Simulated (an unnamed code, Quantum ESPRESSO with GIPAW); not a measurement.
# C_Q, η_Q and the second-order shift of 27Al in MgAl2C2

A plane-wave PAW calculation (PBEsol, the unnamed code) gives this electric field gradient, in 10²¹ V/m² and Cartesian axes, at one Al site of MgAl2C2 (atom 1; AlC4; site symmetry 3m):

```
     -1.1917        0.0000        0.0000
      0.0000       -1.1917        0.0000
      0.0000        0.0000        2.3833
```

27Al has spin 5/2, Q = 0.1466 barn and |γ|/2π = 11.1031 MHz/T. The cell is the P-3m1 form of a database entry, atoms relaxed, static and at 0 K. The PAW files were made for PBE.

**Task.** Find C_Q, η_Q and ν_Q, and the shift and width of the central transition under fast MAS at 9.4 T and 11.7 T.

1. The tensor is symmetric and traceless. Its eigenvalues, ordered by size, are V_xx = -1.1917, V_yy = -1.1917 and V_zz = 2.3833.

2. η_Q = (V_xx − V_yy)/V_zz = 0.000.

3. C_Q = eQV_zz/h. One unit of 10²¹ V/m² with one barn gives 24.18 MHz, so C_Q = 24.18 × 0.1466 × 2.3833 = 8.448 MHz. A spectrum shows its size, not its sign.

4. ν_Q = 3C_Q/[2I(2I−1)] = 1.267 MHz in size, and P_Q = |C_Q|√(1 + η²/3) = 8.448 MHz.

5. The resonances lie at ν0 = 104.37 and 129.91 MHz, so ν_Q/ν0 is 0.012 at most and second order holds. The centre of gravity moves by δ_Q = −(3/40)(P_Q/ν0)² F × 10⁶ ppm, with F = [I(I+1) − 3/4]/[I²(2I−1)²] = 0.08: -39.3 ppm at 9.4 T and -25.4 ppm at 11.7 T.

6. Summing the second-order term over orientations gives a full width of 84.2 ppm (8.8 kHz) and 54.4 ppm (7.1 kHz). In ppm both fall as 1/B²: (9.4/11.7)² = 0.645. The spinning rate must pass the static width for this shape to show cleanly.

Measured cost: 1.2 s on 4 threads of Arm Neoverse V1, shared host (unnamed code, SCF and fields at the nuclei, PBEsol, MgAl2C2, 5 atoms, k-mesh 9×9×5, cutoff 420 eV).

[Banner, clock, file and message-heading lines were taken out of the pw.x and gipaw.x logs.]

[Logs are printed without paths, hosts, clocks, repeated set-up lines and the standing remarks that a program may print on its own settings, such as how far it seeks lower states.]

[Hosts, paths, dates, database ids (printed as entryN), source tags and the programs' standing remarks are cut or masked in the printed files.]

[This study's Quantum ESPRESSO runs used a patched development version (8.0dev).]
